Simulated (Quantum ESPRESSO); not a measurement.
## Mg2Ge (Fm-3m): phonons by level of theory

Aim: how far do the phonons of Mg2Ge (Fm-3m) hang on the functional and the potentials?

Main program and level: Quantum ESPRESSO 7.5; DFT LDA, scalar-relativistic, plane waves, PseudoDojo norm-conserving pseudopotentials.

The database entry behind the starting cell differs from later determinations by our own check (0.1 to 0.3 % short, probably kX units), so it need not match the best structure at ambient conditions.

### Step 1. The structure

Symmetry: Fm-3m, No. 225, cubic system. Conventional cell: a = 6.378 Å, b = 6.378 Å, c = 6.378 Å, α = 90.00°, β = 90.00°, γ = 90.00°. Nearest to Mg lie 4 Ge at 2.76 Å. Nearest to Ge lie 8 Mg at 2.76 Å. Farther neighbours are not listed.

### Step 2. A first look

A cheap run with smearing and empty bands tells whether the crystal has a gap, which decides between fixed occupations and smearing later on.

Input file probe.in:

```
&CONTROL
  calculation = 'scf'
  prefix      = 'x'
  outdir      = './tmp'
  pseudo_dir  = './pseudo'
  tprnfor     = .true.
  tstress     = .true.
  verbosity   = 'high'
/
&SYSTEM
  ibrav       = 0
  nat         = 3
  ntyp        = 2
  ecutwfc     = 84.0
  occupations = 'smearing'
  smearing    = 'gaussian'
  degauss     = 0.01
/
&ELECTRONS
  conv_thr         = 1.0d-07
  mixing_beta      = 0.7
  electron_maxstep = 100
/
ATOMIC_SPECIES
 Mg     24.3050  Mg.upf
 Ge     72.6300  Ge.upf
CELL_PARAMETERS angstrom
     0.000000000    3.189000000    3.189000000
     3.189000000    0.000000000    3.189000000
     3.189000000    3.189000000    0.000000000
ATOMIC_POSITIONS crystal
 Mg     0.250000000   0.250000000   0.250000000
 Mg     0.750000000   0.750000000   0.750000000
 Ge     0.000000000   0.000000000   0.000000000
K_POINTS automatic
 6 6 6 0 0 0
```

Command:

```console
$ OMP_NUM_THREADS=1 mpirun -n 4 pw.x -nk 4 -in probe.in > probe.out
```

Output:

```text
[banners, grids, parts of the stress and lines that vanish by symmetry left out]
Program PWSCF v.7.5
     Message from routine setup:
     using ibrav=0 with symmetry is DISCOURAGED, use correct ibrav instead
[...]
kinetic-energy cutoff     =      84.0000  Ry
     charge density cutoff     =     336.0000  Ry
     scf convergence threshold =      1.0E-07
[...]
Exchange-correlation= SLA  PW   NOGX NOGC
                           (   1   4   0   0   0   0   0)
[...]
48 Sym. Ops., with inversion, found
[...]
(     0          1          0      )
                  (     0          0          1      )
[...]
( -0.0000000  1.0000000  0.0000000 )
                  ( -0.0000000  0.0000000  1.0000000 )
[...]
(     1          0         -1      )
                  (     0          0         -1      )
[...]
(    -1          1          0      )
                  (     0          1         -1      )
[...]
( -1.0000000  0.0000000 -0.0000000 )
                  ( -0.0000000  1.0000000 -0.0000000 )
[...]
number of k points=    16  Gaussian smearing, width (Ry)=  0.0100
[...]
End of self-consistent calculation
[...]
the Fermi energy is     7.0864 ev
!    total energy              =    -415.65347732 Ry
[...]
convergence has been achieved in   6 iterations
[...]
atom    1 type  1   force =     0.00000000   -0.00000000    0.00000000
     atom    2 type  1   force =    -0.00000000    0.00000000   -0.00000000
     atom    3 type  2   force =     0.00000000    0.00000000   -0.00000000
[...]
Total force =     0.000000     Total SCF correction =     0.000000
[...]
total   stress  (Ry/bohr**3)                   (kbar)     P=      -22.84
[...]
XML data file, charge density, pseudopotentials, collected wavefunctions

   JOB DONE.
```

The job ended after 6.9 s (4 MPI ranks of Arm Neoverse V1, shared host).

Numbers from this step:

- volume per atom: 21.62 Å³
- pressure: -2.284 GPa
- gap on the k-mesh: 0.1297 eV

A gap of 0.13 eV on this mesh is too small to trust, so smearing is kept; the start stands at -2.3 GPa.

### Step 3. Relaxing the cell and atoms

The relaxation runs at a cutoff a fifth above that of the response, since stress converges more slowly with the basis than frequencies do. Forces and stress are brought to rest with tight thresholds.

Input file relax.in:

```
&CONTROL
  calculation   = 'vc-relax'
  prefix        = 'x'
  outdir        = './tmp'
  pseudo_dir    = './pseudo'
  tprnfor       = .true.
  tstress       = .true.
  forc_conv_thr = 2.0d-05
  etot_conv_thr = 1.0d-07
  nstep         = 40
/
&SYSTEM
  ibrav       = 0
  nat         = 3
  ntyp        = 2
  ecutwfc     = 101
  occupations = 'smearing'
  smearing    = 'gaussian'
  degauss     = 0.002
/
&ELECTRONS
  conv_thr         = 1.0d-11
  mixing_beta      = 0.7
  electron_maxstep = 100
/
&IONS
/
&CELL
  press_conv_thr = 0.2
/
ATOMIC_SPECIES
 Mg     24.3050  Mg.upf
 Ge     72.6300  Ge.upf
CELL_PARAMETERS angstrom
     0.000000000    3.189000000    3.189000000
     3.189000000    0.000000000    3.189000000
     3.189000000    3.189000000    0.000000000
ATOMIC_POSITIONS crystal
 Mg     0.250000000   0.250000000   0.250000000
 Mg     0.750000000   0.750000000   0.750000000
 Ge     0.000000000   0.000000000   0.000000000
K_POINTS automatic
 8 8 8 0 0 0
```

Command:

```console
$ OMP_NUM_THREADS=1 mpirun -n 4 pw.x -nk 4 -in relax.in > relax.out
```

Output:

```text
[banners, grids, parts of the stress and lines that vanish by symmetry left out]
[banner, memory and clock lines left out]
Program PWSCF v.7.5

[...]
kinetic-energy cutoff     =     101.0000  Ry
     charge density cutoff     =     404.0000  Ry
     scf convergence threshold =      1.0E-11
[...]
energy convergence thresh.=      1.0E-07
     force convergence thresh. =      2.0E-05
     press convergence thresh. =      2.0E-01
     Exchange-correlation= SLA  PW   NOGX NOGC
                           (   1   4   0   0   0   0   0)
[...]
48 Sym. Ops., with inversion, found
[...]
number of k points=    29  Gaussian smearing, width (Ry)=  0.0020
[...]
End of self-consistent calculation
[...]
the Fermi energy is     7.0833 ev
!    total energy              =    -415.65516043 Ry
[...]
convergence has been achieved in  10 iterations
[...]
atom    1 type  1   force =     0.00000000   -0.00000000    0.00000000
     atom    2 type  1   force =    -0.00000000    0.00000000   -0.00000000
     atom    3 type  2   force =    -0.00000000   -0.00000000    0.00000000
     Total force =     0.000000     Total SCF correction =     0.000000
[...]
total   stress  (Ry/bohr**3)                   (kbar)     P=      -21.62
[...]
number of bfgs steps    =   0
[...]
CELL_PARAMETERS (angstrom)
[...]
ATOMIC_POSITIONS (crystal)
Mg               0.2500000000        0.2500000000        0.2500000000
Mg               0.7500000000        0.7500000000        0.7500000000
Ge               0.0000000000        0.0000000000       -0.0000000000
[...]
New effective cutoffs (rho, wfc):  406.28  101.74
[...]
End of self-consistent calculation
[...]
the Fermi energy is     7.1856 ev
!    total energy              =    -415.65578061 Ry
[...]
convergence has been achieved in   6 iterations
[...]
atom    1 type  1   force =    -0.00000000    0.00000000    0.00000000
     atom    2 type  1   force =     0.00000000   -0.00000000   -0.00000000
     atom    3 type  2   force =    -0.00000000   -0.00000000    0.00000000
     Total force =     0.000000     Total SCF correction =     0.000000
[...]
total   stress  (Ry/bohr**3)                   (kbar)     P=      -16.29
[...]
number of bfgs steps    =   1
[...]
CELL_PARAMETERS (angstrom)
[...]
ATOMIC_POSITIONS (crystal)
Mg               0.2500000000        0.2500000000        0.2500000000
[...]
New effective cutoffs (rho, wfc):  410.81  102.88
[...]
End of self-consistent calculation
[...]
the Fermi energy is     7.3416 ev
!    total energy              =    -415.65636754 Ry
[...]
convergence has been achieved in   7 iterations
[...]
atom    1 type  1   force =    -0.00000000    0.00000000   -0.00000000
     atom    2 type  1   force =     0.00000000   -0.00000000   -0.00000000
     atom    3 type  2   force =    -0.00000000    0.00000000   -0.00000000
     Total force =     0.000000     Total SCF correction =     0.000000
[...]
total   stress  (Ry/bohr**3)                   (kbar)     P=       -7.76
[...]
number of bfgs steps    =   2
[...]
CELL_PARAMETERS (angstrom)
[...]
ATOMIC_POSITIONS (crystal)
[...]
New effective cutoffs (rho, wfc):  414.91  103.90
[...]
End of self-consistent calculation
[...]
the Fermi energy is     7.4832 ev
!    total energy              =    -415.65652724 Ry
[...]
convergence has been achieved in   8 iterations
[...]
atom    1 type  1   force =    -0.00000000    0.00000000    0.00000000
     atom    2 type  1   force =     0.00000000   -0.00000000   -0.00000000
     atom    3 type  2   force =    -0.00000000    0.00000000    0.00000000
     Total force =     0.000000     Total SCF correction =     0.000000
[...]
total   stress  (Ry/bohr**3)                   (kbar)     P=        0.40
[...]
number of bfgs steps    =   3
[...]
CELL_PARAMETERS (angstrom)
[...]
ATOMIC_POSITIONS (crystal)
[...]
New effective cutoffs (rho, wfc):  414.71  103.85
[...]
End of self-consistent calculation
[...]
the Fermi energy is     7.4762 ev
!    total energy              =    -415.65652766 Ry
[...]
convergence has been achieved in   5 iterations
[...]
atom    1 type  1   force =     0.00000000    0.00000000    0.00000000
     atom    2 type  1   force =     0.00000000   -0.00000000   -0.00000000
     atom    3 type  2   force =    -0.00000000   -0.00000000   -0.00000000
     Total force =     0.000000     Total SCF correction =     0.000000
[...]
total   stress  (Ry/bohr**3)                   (kbar)     P=       -0.01
[...]
number of bfgs steps    =   4
[...]
small trust_radius: resetting bfgs history
[...]
CELL_PARAMETERS (angstrom)
[...]
ATOMIC_POSITIONS (crystal)
[...]
New effective cutoffs (rho, wfc):  414.71  103.85
[...]
End of self-consistent calculation
[...]
the Fermi energy is     7.4762 ev
!    total energy              =    -415.65652766 Ry
[...]
convergence has been achieved in   2 iterations
[...]
atom    1 type  1   force =     0.00000000   -0.00000000    0.00000000
     atom    2 type  1   force =    -0.00000000    0.00000000    0.00000000
     atom    3 type  2   force =     0.00000000   -0.00000000   -0.00000000
     Total force =     0.000000     Total SCF correction =     0.000000
[...]
total   stress  (Ry/bohr**3)                   (kbar)     P=       -0.01
[...]
bfgs converged in   6 scf cycles and   5 bfgs steps
[...]
End of BFGS Geometry Optimization
     Final enthalpy           =    -415.6565276557 Ry
     File ./tmp/x.bfgs deleted, as requested
[...]
CELL_PARAMETERS (angstrom)
[...]
ATOMIC_POSITIONS (crystal)
[...]
Mg               0.7500000000        0.7500000000        0.7500000000
Ge               0.0000000000       -0.0000000000       -0.0000000000
[...]
Final scf calculation at the relaxed structure.
[...]
kinetic-energy cutoff     =     101.0000  Ry
     charge density cutoff     =     404.0000  Ry
     scf convergence threshold =      1.0E-13
[...]
press convergence thresh. =      2.0E-01
     Exchange-correlation= SLA  PW   NOGX NOGC
                           (   1   4   0   0   0   0   0)
[...]
48 Sym. Ops., with inversion, found
[...]
number of k points=    29  Gaussian smearing, width (Ry)=  0.0020
[...]
End of self-consistent calculation
[...]
the Fermi energy is     7.4762 ev
!    total energy              =    -415.65652286 Ry
[...]
convergence has been achieved in  10 iterations
[...]
atom    1 type  1   force =    -0.00000000    0.00000000   -0.00000000
     atom    2 type  1   force =     0.00000000   -0.00000000   -0.00000000
     atom    3 type  2   force =     0.00000000    0.00000000   -0.00000000
     Total force =     0.000000     Total SCF correction =     0.000000
[...]
total   stress  (Ry/bohr**3)                   (kbar)     P=       -0.03
[...]
XML data file, charge density, pseudopotentials, collected wavefunctions
```

Wall time 2.1 min (4 MPI ranks); 8.4 min of CPU time.

Step by step:

| step | energy less that of the first step (eV) | largest force (eV/Å) | pressure (GPa) | volume (Å³) |
| --- | --- | --- | --- | --- |
| 1 | 0.0000 | 0.0000 | -2.16 | 64.86 |
| 2 | -0.0084 | 0.0000 | -1.63 | 64.15 |
| 3 | -0.0164 | 0.0000 | -0.78 | 63.09 |
| 4 | -0.0186 | 0.0000 | 0.04 | 62.16 |
| 5 | -0.0186 | 0.0000 | 0.00 | 62.20 |
| 6 | -0.0186 | 0.0000 | 0.00 | 62.20 |
| 7 | -0.0185 | 0.0000 | 0.00 | 62.20 |

| conventional cell, symmetrised | before | after | change |
| --- | --- | --- | --- |
| a (Å) | 6.378 | 6.290 | -1.4 % |
| b (Å) | 6.378 | 6.290 | -1.4 % |
| c (Å) | 6.378 | 6.290 | -1.4 % |
| volume (Å³/atom) | 21.62 | 20.73 | -4.1 % |

Final coordinates:

```cif
data_structure
_symmetry_space_group_name_H-M 'P 1'
_symmetry_Int_Tables_number 1
_cell_length_a 4.4474
_cell_length_b 4.4474
_cell_length_c 4.4474
_cell_angle_alpha 60.000
_cell_angle_beta 60.000
_cell_angle_gamma 60.000
_cell_volume 62.20
loop_
_atom_site_label
_atom_site_type_symbol
_atom_site_fract_x
_atom_site_fract_y
_atom_site_fract_z
_atom_site_occupancy
Mg1 Mg 0.25000 0.25000 0.25000 1
Mg2 Mg 0.75000 0.75000 0.75000 1
Ge3 Ge 0.00000 0.00000 0.00000 1
```

The last row of the table of steps is pw.x's closing run on a basis chosen anew for the final cell, so its energy can jump.

Read from the output:

```yaml
volume_per_atom: 20.73 Å³
pressure: -0.003000 GPa
gap_on_the_k_mesh: 0.0968 eV
```

The volume changes by -4.1 % from the cell with which this run began.

### Step 4. Ground state

The response is built on this ground state, so it is converged far tighter than an energy would need. Smearing stays on, as the first look found no gap above 0.3 eV.

Input file scf.in:

```
&CONTROL
  calculation = 'scf'
  prefix      = 'x'
  outdir      = './tmp'
  pseudo_dir  = './pseudo'
  tprnfor     = .true.
  tstress     = .true.
/
&SYSTEM
  ibrav       = 0
  nat         = 3
  ntyp        = 2
  ecutwfc     = 84.0
  occupations = 'smearing'
  smearing    = 'gaussian'
  degauss     = 0.002
/
&ELECTRONS
  conv_thr         = 1.0d-12
  mixing_beta      = 0.7
  electron_maxstep = 100
/
ATOMIC_SPECIES
 Mg     24.3050  Mg.upf
 Ge     72.6300  Ge.upf
CELL_PARAMETERS angstrom
     0.000000000    3.144811964    3.144811964
     3.144811964    0.000000000    3.144811964
     3.144811964    3.144811964    0.000000000
ATOMIC_POSITIONS crystal
 Mg     0.250000000   0.250000000   0.250000000
 Mg     0.750000000   0.750000000   0.750000000
 Ge     0.000000000   0.000000000   0.000000000
K_POINTS automatic
 8 8 8 0 0 0
```

Command:

```console
$ OMP_NUM_THREADS=1 mpirun -n 4 pw.x -nk 4 -in scf.in > scf.out
```

Output:

```text
[banners, grids, parts of the stress and lines that vanish by symmetry left out]
[banner, memory and clock lines left out]
Program PWSCF v.7.5

[...]
kinetic-energy cutoff     =      84.0000  Ry
     charge density cutoff     =     336.0000  Ry
     scf convergence threshold =      1.0E-12
[...]
Exchange-correlation= SLA  PW   NOGX NOGC
                           (   1   4   0   0   0   0   0)
[...]
48 Sym. Ops., with inversion, found
[...]
number of k points=    29  Gaussian smearing, width (Ry)=  0.0020
[...]
End of self-consistent calculation
[...]
the Fermi energy is     7.4763 ev
!    total energy              =    -415.65644462 Ry
[...]
convergence has been achieved in  10 iterations
[...]
atom    1 type  1   force =     0.00000000   -0.00000000    0.00000000
     atom    2 type  1   force =    -0.00000000    0.00000000   -0.00000000
     atom    3 type  2   force =    -0.00000000   -0.00000000    0.00000000
     Total force =     0.000000     Total SCF correction =     0.000000
[...]
total   stress  (Ry/bohr**3)                   (kbar)     P=       -0.21
[...]
XML data file, charge density, pseudopotentials, collected wavefunctions
```

The job ended after 19 s (4 MPI ranks).

Numbers from this step:

| Item | Value |
| --- | --- |
| pressure | -0.021 GPa |

The cell stands at -0.021 GPa, close enough for phonons.

[end of part 1 of 4]

[Host names and launcher messages were left out of these logs when they were recorded.]

[Logs are printed without paths, hosts, clocks, repeated set-up lines and the standing remarks that a program may print on its own settings, such as how far it seeks lower states.]

[Hosts, paths, dates, database ids (printed as entryN), source tags and the programs' standing remarks are cut or masked in the printed files.]
